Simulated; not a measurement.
In doubt: masses and optical values from hybrid runs of this build are listed as unsure, which bears on the screening that GW takes from such a start; one-shot GW on d or f shells is unsure, so the values of those runs are not to be relied on.

Rows from a G0W0 calculation on CuSbS2 (Chalcostibite) (G0W0 on HSE06, plane waves, PAW; PAW set soft_1; 2×4×2 mesh, 988 empty bands, screening to 120 eV, PAW set soft_1 files), in eV. Spin-orbit coupling is left out.

```tsv
row	Σx	Σc	Vxc	Z
A	-9.93	-3.53	-13.48	0.79
B	-29.32	3.67	-26.02	0.74
C	-31.61	4.79	-27.32	0.72
D	-9.47	-3.59	-13.06	0.79
E	-26.06	3.06	-23.24	0.75
F	-10.59	-3.35	-14.00	0.79
```

Q: Which rows are filled states and which are empty ones, and how can one tell?

Filled: B, C and E. Empty: A, D and F. The sign of Σc tells: for a filled state bare exchange, which holds its interaction with itself, lies below Vxc (Σx − Vxc is -2.8 eV or lower here) and screening gives part back as a positive Σc. For an empty state Σx lies above Vxc (+3.4 eV or more) and the Coulomb hole leaves Σc negative.

Cost of the run (G0W0, HSE06, CuSbS2, 16 atoms, k-mesh 2×4×2, cutoff 420 eV, 988 empty bands, screening cutoff 120 eV, contour deformation): 4.3 min of wall time on 1 × NVIDIA H100 80GB HBM3 (shared by up to 6 runs) with 3 threads of AMD EPYC 7R13 (Zen 3), shared host.

[Paths, hosts, dates, memory and timing lines, banners, echoed tables and standing remarks are left out of the program output.]

[Logs are printed without paths, hosts, clocks, repeated set-up lines and the standing remarks that a program may print on its own settings, such as how far it seeks lower states.]

[Runs of the session that timed out or met a known fault of the program may be left out.]

[Cells called generated may have been cut or substituted from an entry of the Crystallography Open Database or the Materials Project.]

[Hosts, paths, dates, database ids (printed as entryN), source tags and the programs' standing remarks are cut or masked in the printed files.]
